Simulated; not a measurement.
# Decaying states in the gap of SrZrO3

Wanted: the complex bands of SrZrO3 across its gap.

Program: an electronic-structure code. Level of theory: PBE DFT, plane waves, PAW files, in the first sound run; inputs show where later runs differ. Results are calculated unless marked as measured.

## Step 1: The starting structure

Symmetry: Pm-3m, No. 221, cubic system. The conventional cell has a = 4.198 Å, b = 4.198 Å, c = 4.198 Å, α = 90.00°, β = 90.00°, γ = 90.00°. Nearest to Sr lie 12 O at 2.97 Å. Nearest to Zr lie 6 O at 2.10 Å. Nearest to O lie 2 Zr at 2.10 Å and 4 Sr at 2.97 Å. Farther neighbours and most contacts between anions are not listed.

## Step 2: Band edges

The energy window and the wavevectors of the next steps follow from the band edges, so these are searched first, off the mesh as well.

Contents of input.yaml:

```yaml
crystal:
  lattice:
    - [4.197594, 0.0, 0.0]
    - [0.0, 4.197594, 0.0]
    - [0.0, 0.0, 4.197594]
  atoms:
    - { symbol: Sr, position: [0.5, 0.5, 0.5] }
    - { symbol: Zr, position: [0.0, 0.0, 0.0] }
    - { symbol: O, position: [0.0, 0.5, 0.0] }
    - { symbol: O, position: [0.0, 0.0, 0.5] }
    - { symbol: O, position: [0.5, 0.0, 0.0] }
kpoints:
  mp_grid: { grid: [5, 5, 5] }
  band_path: { path: [VBM, CBM], npoints: 30 }
scf:
  occupations: { method: fixed }
hamiltonian:
  xc: pbe
output:
  eigenvalues: true
```

Launch:

```sh
$ dft run input.yaml --threads 2 --pin off --max-ram 4096MiB --backend cpu --events-out ev --progress --plain --runs-dir out
```

Numbers of over 12 decimals in the logs are rounded to 6 here.

Output:

```text
Engine: dft, x86_64-unknown-linux-gnu
Pseudopotentials: kind: paw
Pseudopotential: Sr, paw, valence charge 10, recommended cutoff 420 eV (normal), Sr.paw
Pseudopotential: Zr, paw, valence charge 12, recommended cutoff 420 eV (normal), Zr.paw
Pseudopotential: O, paw, valence charge 6, recommended cutoff 420 eV (normal), O.paw
Functional definition: PBE
  parameter kappa = 0.804
  parameter beta = 0.066725
  exchange = pbe_x(kappa = kappa, mu = beta*pi^2/3)
  correlation = pbe_c(beta = beta)
Crystal: 5 atoms, lattice volume = 73.961 Å³
Basis set: ecut = 420 eV, 1419 PW (Γ)
Bands: 25, of which v1, the nominal top of the filled ones, is band 20 counted from 1 (19 counted from 0)
Symmetry: 48 space group operations
Space group: Pm-3m (ITA 221), of the structure as read, at distance tolerance 4.2e-5 Å
k-points: 10 of 125
Non-local potential: Sr, projectors of the file, l = 0: 3, l = 1: 2, l = 2: 2
Non-local potential: Zr, projectors of the file, l = 0: 3, l = 1: 2, l = 2: 2, l = 3: 2
Non-local potential: O, projectors of the file, l = 0: 2, l = 1: 2, l = 2: 1
PAW form: soft (Blöchl's): semilocal exchange-correlation on the pseudo side does not see the compensation charge
PAW one-centre angular grid: Sr, 110 points (default); XC on 64 Gauss nodes
PAW one-centre angular grid: Zr, 590 points (default); XC on 64 Gauss nodes
PAW one-centre angular grid: O, 110 points (default); XC on 64 Gauss nodes
Initial density: superposition of atomic densities (neutral atoms: chi_scale 0, normalization atom), corrected by the library's trained network
Initial wavefunctions: pseudopotential atomic-orbital guess
Functional: x = pbe(κ = 0.804, μ = 0.219515), c = pbe(β = 0.066725)
SCF iter   1: F=—  HF=-9439.145260 eV  |F-HF|=—  |Δ(HF+E_count)|=         —  Δρ=9.27e-4  dr2=7.29e-4  ethr=1.77e-3  ⟨swp⟩=5.0  Hψ=1118  notcnv=0  defer=17
preconditioner: auto → Resta (q_TF=auto, 2.463 Å⁻¹)  ε∞=3.6  [insulator: Δε(μ)=3.362 eV  Ē_g=16.132 eV  n_scr=18 (ndim 8)  ℏωp=25.9 eV  f_vac=0.003  ε∞_Penn≈3.6]
SCF iter   2: F=—  HF=-9439.147790 eV  |F-HF|=—  |Δ(HF+E_count)|=   2.53e-3  Δρ=4.19e-4  dr2=8.45e-5  ethr=1.82e-6  ⟨swp⟩=3.0  Hψ=641  notcnv=0  defer=27
SCF iter   3: F=—  HF=-9439.147880 eV  |F-HF|=—  |Δ(HF+E_count)|=   8.98e-5  Δρ=2.50e-4  dr2=2.47e-5  ethr=2.11e-7  ⟨swp⟩=2.1  Hψ=381  notcnv=0  defer=24
SCF iter   4: F=—  HF=-9439.147891 eV  |F-HF|=—  |Δ(HF+E_count)|=   1.10e-5  Δρ=9.84e-5  dr2=5.12e-6  ethr=6.18e-8  ⟨swp⟩=2.0  Hψ=360  notcnv=0  defer=24
SCF iter   5: F=—  HF=-9439.147896 eV  |F-HF|=—  |Δ(HF+E_count)|=   5.60e-6  Δρ=4.27e-5  dr2=1.02e-6  ethr=1.28e-8  ⟨swp⟩=2.4  Hψ=345  notcnv=0  defer=25
SCF iter   6: F=-9439.147898 eV  HF=-9439.147898 eV  |F-HF|=6.06e-8  |Δ(HF+E_count)|=   1.44e-6  Δρ=9.67e-6  dr2=6.72e-8  ethr=2.50e-10  ⟨swp⟩=7.8  Hψ=1243  notcnv=0
SCF 1 converged in 6 iterations: F = -9439.147898 eV  dr2 = 6.72e-8
  greatest PAW one-centre occupation: 0.995 electrons in one spin orbital (limit 2), on the Zr atom at site 1 (counted from 0), in its partial waves of l = 0
NSCF: frozen V_eff on 20 k-points
NSCF: frozen V_eff on 20 k-points
[...]
SCF converged after 6 iterations
Free energy (F): -9439.147898 eV
Harris-Foulkes:  -9439.147898 eV  (|F-HF|=6.06e-8)
Internal energy: -9439.147898 eV  (E = F + TS)
E sigma→0 (E₀):  -9439.147898 eV
Fermi energy:    8.495623 eV
--- Per-component energies (eV) ---
  E_band       = -191.389673
  E_kinetic    = 1104.986656
  E_local      = -2336.963558  (includes V_loc(G=0)·N_el)
  E_nonlocal   = 420.352354
  E_hartree    = 742.553932
  E_xc         = -559.412866
  E_vxc        = -639.301520  (∫ρ·V_xc dr)
  E_paw        = -6120.908252  (= ΣΔE_a)
  E_vpaw       = -225.571802  (= ΣTr[D̂ρ^β])
  E_aug_tail   = 0.007365  (compensation charges beyond the density's cutoff)
  E_ewald      = -2689.763529
  E_smearing   = -0.000000  (= −TS)
  E_closure    = -0.000000  (closes the sum)
  Σ components = -9439.147898   (vs F -9439.147898, Δ=0.00e0)
--- Band table (eV; the first three rows and the last of 10) ---
  k-point 0: bands = [... 16 lower, 7.6480, 8.2640, 8.2640, 8.2640, 11.8765, 11.8765, 11.8765, 12.9459, ... 1 higher]
  k-point 1: bands = [... 16 lower, 7.3215, 7.4249, 8.1838, 8.1838, 11.9974, 12.6597, 12.6597, 13.6831, ... 1 higher]
  k-point 2: bands = [... 16 lower, 6.8650, 7.1101, 8.1205, 8.1205, 12.2256, 13.9819, 13.9819, 14.6470, ... 1 higher]
  k-point 9: bands = [... 16 lower, 5.4002, 8.3822, 8.3822, 8.4956, 14.4742, 14.6936, 14.6936, 15.4830, ... 1 higher]
```

It took 4 s on 2 threads of Intel Xeon 6975P-C (Granite Rapids), shared host; peak memory 0.37 GiB; 6.3 s of CPU time.

The column dr2 measures how far the density is from self-consistency, as an energy; F and HF (Harris–Foulkes) agree once it is small.

Numbers from this step:

```
free energy         : -9439.1479 eV
Fermi energy        : 8.496 eV
gap on the k-mesh   : 3.381 eV
gap on path         : 3.281 eV, by band count; negative where bands overlap
direct gap on path  : 3.613 eV
edge places on path : 0, 1.296 1/A along the path
```

Electronic bands along the path, in eV, zero at the Fermi level (highest filled level under fixed occupations); # counts the bands kept:

| point | #6 | #7 | #8 | #9 | #10 | #11 | #12 | #13 |
| --- | --- | --- | --- | --- | --- | --- | --- | --- |
| VBM | -3.21 | 0.10 | 0.10 | 0.10 | 6.10 | 6.10 | 6.10 | 7.05 |
| halfway | -2.01 | -0.69 | -0.69 | -0.40 | 5.13 | 5.13 | 5.27 | 6.41 |
| CBM | -0.85 | -0.23 | -0.23 | -0.23 | 3.38 | 3.38 | 3.38 | 4.45 |

The searched edges give 3.28 eV, under the 3.38 eV of the mesh, which misses an edge.

## Step 3: Decaying states in the gap, plane (111), k-mesh 9×9×9

This step: PBE DFT, plane waves, PAW files; complex bands by layer matching along the plane's normal.

The same crystal is laid in a cell whose first two vectors span the (111) plane (indices of the standard conventional cell, whose axes can be ordered otherwise than in the bulk input). At fixed energy and wavevector in the plane the solver finds all kz, real and complex. A few wavevectors are listed, (0, 0) and (0.5, 0) in units of the plane's reciprocal vectors; the slowest state needn't be among them.

Contents of input.yaml:

```yaml
crystal:
  lattice:
    - [5.9362943641, 0.0, 0.0]
    - [2.9681471821, 5.1409817237, 0.0]
    - [0.0, 3.4273211491, 2.4234820258]
  atoms:
    - { symbol: Sr, position: [0.5, 0.0, 0.5] }
    - { symbol: Zr, position: [0.0, 0.0, 0.0] }
    - { symbol: O, position: [0.5, 0.5, 0.5] }
    - { symbol: O, position: [0.0, 0.0, 0.5] }
    - { symbol: O, position: [0.0, 0.5, 0.5] }
kpoints:
  mp_grid: { grid: [9, 9, 9] }
scf:
  occupations: { method: fixed }
hamiltonian:
  xc: pbe
output:
  eigenvalues: true
  transmission:
    leads: [[0, 0]]
    kpoints: [[0.0, 0.0], [0.5, 0.0]]
    e_range: [-1.0, 4.28]
    de: 0.09
```

Output:

```text
basis.fft_grid_basis auto: the FFT boxes are laid along the combinations [[1, -1, 1], [0, 1, -1], [0, 0, 1]] of the cell's own vectors, 4.198, 4.198 and 4.198 Å long. The dense box has 30×30×30 points. Along the cell's own vectors, as sized, it would have 40×40×30, 1.78 times as many. basis.fft_grid_basis: typed keeps the cell's own vectors: state it where this run's energies or levels are differenced outside the engine with another run's, or held beside a run that keeps those vectors.
[...]
Crystal: 5 atoms, lattice volume = 73.961 Å³
Basis set: ecut = 420 eV, 1419 PW (Γ), FFT grids on a1−a2+a3, a2−a3, a3
Bands: 25, of which v1, the nominal top of the filled ones, is band 20 counted from 1 (19 counted from 0)
Symmetry: 48 space group operations
[...]
k-points: 35 of 729
[...]
SCF iter   1: F=—  HF=-9439.146560 eV  |F-HF|=—  |Δ(HF+E_count)|=         —  Δρ=1.01e-3  dr2=7.94e-4  ethr=1.77e-3  ⟨swp⟩=5.2  Hψ=3926  notcnv=0  defer=64
[...]
SCF iter   6: F=-9439.149073 eV  HF=-9439.149073 eV  |F-HF|=1.17e-8  |Δ(HF+E_count)|=   2.49e-7  Δρ=3.53e-6  dr2=1.20e-8  ethr=2.50e-10  ⟨swp⟩=9.7  Hψ=3559  notcnv=0
SCF 1 converged in 6 iterations: F = -9439.149073 eV  dr2 = 1.20e-8
[...]
transmission: 6 of 12 steps passed
transmission: 12 of 12 steps passed
SCF converged after 6 iterations
Free energy (F): -9439.149073 eV
[...]
Internal energy: -9439.149073 eV  (E = F + TS)
E sigma→0 (E₀):  -9439.149073 eV
Fermi energy:    8.563484 eV
[...]
--- Band table (eV; the first three rows and the last of 35) ---
  k-point 0: bands = [... 16 lower, 7.6476, 8.2635, 8.2635, 8.2635, 11.8774, 11.8774, 11.8774, 12.9457, ... 1 higher]
  k-point 1: bands = [... 16 lower, 7.7303, 7.7484, 7.9298, 7.9298, 12.3769, 12.3994, 12.3994, 13.6441, ... 1 higher]
  k-point 2: bands = [... 16 lower, 6.7345, 7.7519, 7.7519, 8.0146, 13.3651, 13.3651, 13.4987, 14.7133, ... 1 higher]
  k-point 34: bands = [... 16 lower, 6.9889, 7.3621, 7.9179, 7.9865, 13.0958, 14.1681, 14.2974, 15.3576, ... 1 higher]
--- Transmission ---
  basis      : 265 plane waves across, 6 finite elements along
  points     : 2, as listed
  energies   : 59 from -1.000000 to 4.220000 eV about the Fermi level, 0.090000 eV apart; the leads are filled to 1.656949 eV, and channels, transmission and decay are at 1.700000 eV
  crystal 0  : Zr1Sr1O3, at the sites [0, 0], period 2.4235 Å: whole cells are its period
    offset         : up to 0.0000 Å between an atom of the period and one for which it stands
    channels       : 0.000000e0 a spin
    conductance    : none, the energies end too early or step too widely for 300 K: set another output.transmission.e_range or a lower de, or, where they end at an eighth of basis.ecutwfc, a higher one
    slowest decay  : 0.3295 /Å at (0.0000, 0.0000)
```

The job ended after 1.8 min (2 threads; peak memory 0.82 GiB).

This step gave:

| Property | Result |
| --- | --- |
| free energy | -9439.1491 eV |
| Fermi energy | 8.563 eV |
| gap on the k-mesh | 3.314 eV |
| level to which the leads are filled | 1.657 eV from the Fermi level |
| decay constant at the filling level, zone centre | 0.3295 Å⁻¹ |
| decay constant at the filling level, slowest listed point | 0.3295 Å⁻¹ |

K parallel (0, 0); values up to 1.5 1/Å, a degenerate pair printed once or twice; energies at which all values exceed this have no row. Im kz of the slowest decaying states against energy, zero at the highest filled level on the SCF mesh:

| energy (eV) | decay 1 (Å⁻¹) | decay 2 (Å⁻¹) | decay 3 (Å⁻¹) | decay 4 (Å⁻¹) |
| --- | --- | --- | --- | --- |
| -1.00 | 0.188 | 0.255 | 0.350 | 0.583 |
| -0.82 | 0.12 | 0.385 | 0.587 | 0.778 |
| -0.55 | 0.221 | 0.430 | 0.592 | 0.758 |
| -0.37 | 0.262 | 0.457 | 0.594 | 0.744 |
| -0.19 | 0.117 | 0.140 | 0.294 | 0.482 |
| -0.01 | 0.182 | 0.215 | 0.321 | 0.506 |
| 0.08 | 0.116 | 0.176 | 0.205 | 0.239 |
| 0.26 | 0.238 | 0.240 | 0.275 | 0.356 |
| 0.44 | 0.265 | 0.300 | 0.306 | 0.378 |
| 0.71 | 0.293 | 0.322 | 0.371 | 0.407 |
| 0.89 | 0.306 | 0.331 | 0.402 | 0.425 |
| 1.07 | 0.316 | 0.336 | 0.427 | 0.441 |
| 1.34 | 0.326 | 0.338 | 0.455 | 0.461 |
| 1.52 | 0.329 | 0.336 | 0.469 | 0.473 |
| 1.70 | 0.330 | 0.331 | 0.480 | 0.483 |
| 1.88 | 0.324 | 0.328 | 0.487 | 0.489 |
| 2.15 | 0.308 | 0.320 | 0.450 | 0.498 |
| 2.33 | 0.293 | 0.311 | 0.424 | 0.502 |
| 2.51 | 0.275 | 0.297 | 0.398 | 0.504 |
| 2.78 | 0.236 | 0.260 | 0.359 | 0.504 |
| 2.96 | 0.199 | 0.220 | 0.336 | 0.502 |
| 3.14 | 0.144 | 0.159 | 0.315 | 0.499 |
| 3.41 | 0.283 | 0.492 | 0.515 | 0.525 |
| 3.59 | 0.259 | 0.486 | 0.498 | 0.517 |
| 3.77 | 0.232 | 0.461 | 0.478 | 0.508 |
| 4.04 | 0.178 | 0.401 | 0.463 | 0.494 |
| 4.22 | 0.125 | 0.358 | 0.452 | 0.485 |

K parallel (0.5, 0); values up to 1.5 1/Å, a degenerate pair printed once or twice; energies at which all values exceed this have no row. Im kz of the slowest decaying states against energy, zero at the highest filled level on the SCF mesh:

| energy (eV) | decay 1 (Å⁻¹) | decay 2 (Å⁻¹) | decay 3 (Å⁻¹) | decay 4 (Å⁻¹) |
| --- | --- | --- | --- | --- |
| -1.00 | 0.0272 | 0.150 | 0.464 | 0.615 |
| -0.82 | 0.498 | 0.628 | 0.818 | 0.916 |
| -0.55 | 0.127 | 0.220 | 0.228 | 0.536 |
| -0.37 | 0.116 | 0.131 | 0.185 | 0.283 |
| -0.19 | 0.203 | 0.224 | 0.260 | 0.331 |
| -0.01 | 0.113 | 0.258 | 0.281 | 0.309 |
| 0.08 | 0.247 | 0.280 | 0.303 | 0.328 |
| 0.26 | 0.316 | 0.341 | 0.361 | 0.389 |
| 0.44 | 0.345 | 0.372 | 0.386 | 0.444 |
| 0.71 | 0.379 | 0.408 | 0.415 | 0.476 |
| 0.89 | 0.396 | 0.429 | 0.430 | 0.489 |
| 1.07 | 0.409 | 0.442 | 0.446 | 0.501 |
| 1.34 | 0.421 | 0.456 | 0.468 | 0.513 |
| 1.52 | 0.426 | 0.462 | 0.480 | 0.519 |
| 1.70 | 0.427 | 0.467 | 0.490 | 0.524 |
| 1.88 | 0.424 | 0.470 | 0.499 | 0.527 |
| 2.15 | 0.414 | 0.471 | 0.509 | 0.529 |
| 2.33 | 0.403 | 0.470 | 0.514 | 0.528 |
| 2.51 | 0.388 | 0.468 | 0.519 | 0.527 |
| 2.78 | 0.357 | 0.461 | 0.522 | 0.523 |
| 2.96 | 0.330 | 0.455 | 0.518 | 0.524 |
| 3.14 | 0.296 | 0.447 | 0.512 | 0.525 |
| 3.41 | 0.223 | 0.432 | 0.501 | 0.524 |
| 3.59 | 0.144 | 0.419 | 0.492 | 0.522 |
| 3.77 | 0.404 | 0.481 | 0.513 | 0.519 |
| 4.04 | 0.375 | 0.460 | 0.475 | 0.512 |
| 4.22 | 0.351 | 0.443 | 0.447 | 0.506 |

At the listed wavevectors the last open channel is at -0.01 eV and the next at +3.32 eV on the grid. At +1.70 eV, the grid energy nearest the filling level (the middle of the gap on the SCF mesh), the slowest state at the listed wavevectors decays with κ = 0.330 Å⁻¹, its amplitude falling by e over 3.0 Å. Through 1 nm of this crystal that state's transmission falls by exp(−2 × 0.330 Å⁻¹ × 10 Å) = 0.0014.

## Step 4: Decay over the two-dimensional zone, plane (111), k-mesh 9×9×9

The listed points could miss the slowest state, so one energy near mid-gap is solved on a mesh of 22×22.

input.yaml: that of step 3 with these lines changed.

```diff
@@ -19,6 +19,2 @@
   eigenvalues: true
-  transmission:
-    leads: [[0, 0]]
-    kpoints: [[0.0, 0.0], [0.5, 0.0]]
-    e_range: [-1.0, 4.28]
-    de: 0.09
+  transmission: { leads: [[0, 0]], kmesh: [22, 22], e_range: [1.64, 1.65], de: 0.05 }
```

Output:

```text
[...]
Crystal: 5 atoms, lattice volume = 73.961 Å³
Basis set: ecut = 420 eV, 1419 PW (Γ), FFT grids on a1−a2+a3, a2−a3, a3
Bands: 25, of which v1, the nominal top of the filled ones, is band 20 counted from 1 (19 counted from 0)
Symmetry: 48 space group operations
[...]
k-points: 35 of 729
[...]
SCF iter   1: F=—  HF=-9439.146560 eV  |F-HF|=—  |Δ(HF+E_count)|=         —  Δρ=1.01e-3  dr2=7.94e-4  ethr=1.77e-3  ⟨swp⟩=5.2  Hψ=3926  notcnv=0  defer=64
[...]
SCF iter   6: F=-9439.149073 eV  HF=-9439.149073 eV  |F-HF|=1.17e-8  |Δ(HF+E_count)|=   2.49e-7  Δρ=3.53e-6  dr2=1.20e-8  ethr=2.50e-10  ⟨swp⟩=9.7  Hψ=3559  notcnv=0
SCF 1 converged in 6 iterations: F = -9439.149073 eV  dr2 = 1.20e-8
[...]
transmission: 36 of 312 steps passed
transmission: 66 of 312 steps passed
[...]
transmission: 312 of 312 steps passed
SCF converged after 6 iterations
Free energy (F): -9439.149073 eV
[...]
Internal energy: -9439.149073 eV  (E = F + TS)
E sigma→0 (E₀):  -9439.149073 eV
Fermi energy:    8.563484 eV
[...]
--- Band table (eV; the first three rows and the last of 35) ---
  k-point 0: bands = [... 16 lower, 7.6476, 8.2635, 8.2635, 8.2635, 11.8774, 11.8774, 11.8774, 12.9457, ... 1 higher]
  k-point 1: bands = [... 16 lower, 7.7303, 7.7484, 7.9298, 7.9298, 12.3769, 12.3994, 12.3994, 13.6441, ... 1 higher]
  k-point 2: bands = [... 16 lower, 6.7345, 7.7519, 7.7519, 8.0146, 13.3651, 13.3651, 13.4987, 14.7133, ... 1 higher]
  k-point 34: bands = [... 16 lower, 6.9889, 7.3621, 7.9179, 7.9865, 13.0958, 14.1681, 14.2974, 15.3576, ... 1 higher]
--- Transmission ---
  basis      : 265 plane waves across, 6 finite elements along
  points     : 52, standing for a mesh of 22 x 22
  energies   : 1 from 1.640000 to 1.640000 eV about the Fermi level; the leads are filled to 1.656949 eV, and channels, transmission and decay are at 1.640000 eV
  crystal 0  : Zr1Sr1O3, at the sites [0, 0], period 2.4235 Å: whole cells are its period
[...]
channels       : 0.000000e0 a spin
    conductance    : none, crystal 0 has no channel at the energies, or these end too early or step too widely for 300 K: set another output.transmission.e_range or a lower de, or, where they end at an eighth of basis.ecutwfc, a higher one
    slowest decay  : 0.3295 /Å at (0.0000, 0.0000)
```

Wall time 96 s (2 threads); peak memory 0.56 GiB; 2 min of CPU time.

Numbers from this step:

* least decay constant on the mesh: 0.3295 Å⁻¹

Slowest decay constant (1/Å; 0 where a channel is open) over k1 and k2. At 1.6400 eV from the Fermi level.

Ten even steps from '0' (0.330) to '9' (0.549):
```
4567888765444556665544
5678998765444445544444
6789998765433344433345
6899998654333333333345
7899987643322232223346
7888876543222222223456
6777665432211111223456
6666544332100001233445
5555433221000001223345
4444332210000001223344
4443322100000001223344
4443322100000012233444
5543322100000122334555
6544332100001233445666
6654322111112234566777
7654322222222345678888
7643322232223346789998
6543333333333456899998
6543334443334567899987
5444445544444567899876
4445566655444567888765
4456677665444566776654
```
Columns: k1 (b1) from -0.5 to 0.455; rows upwards: k2 (b2) from -0.5 to 0.455.

The least value on the mesh is 0.330 Å⁻¹ at +1.64 eV. At that energy the listed points give about 0.329 Å⁻¹ by interpolation, so the mesh holds no clearly slower state.

(Continued in part 2 of 3.)

[Logs are printed without paths, hosts, clocks, repeated set-up lines and the standing remarks that a program may print on its own settings, such as how far it seeks lower states.]

[Hosts, paths, dates, database ids (printed as entryN), source tags and the programs' standing remarks are cut or masked in the printed files.]
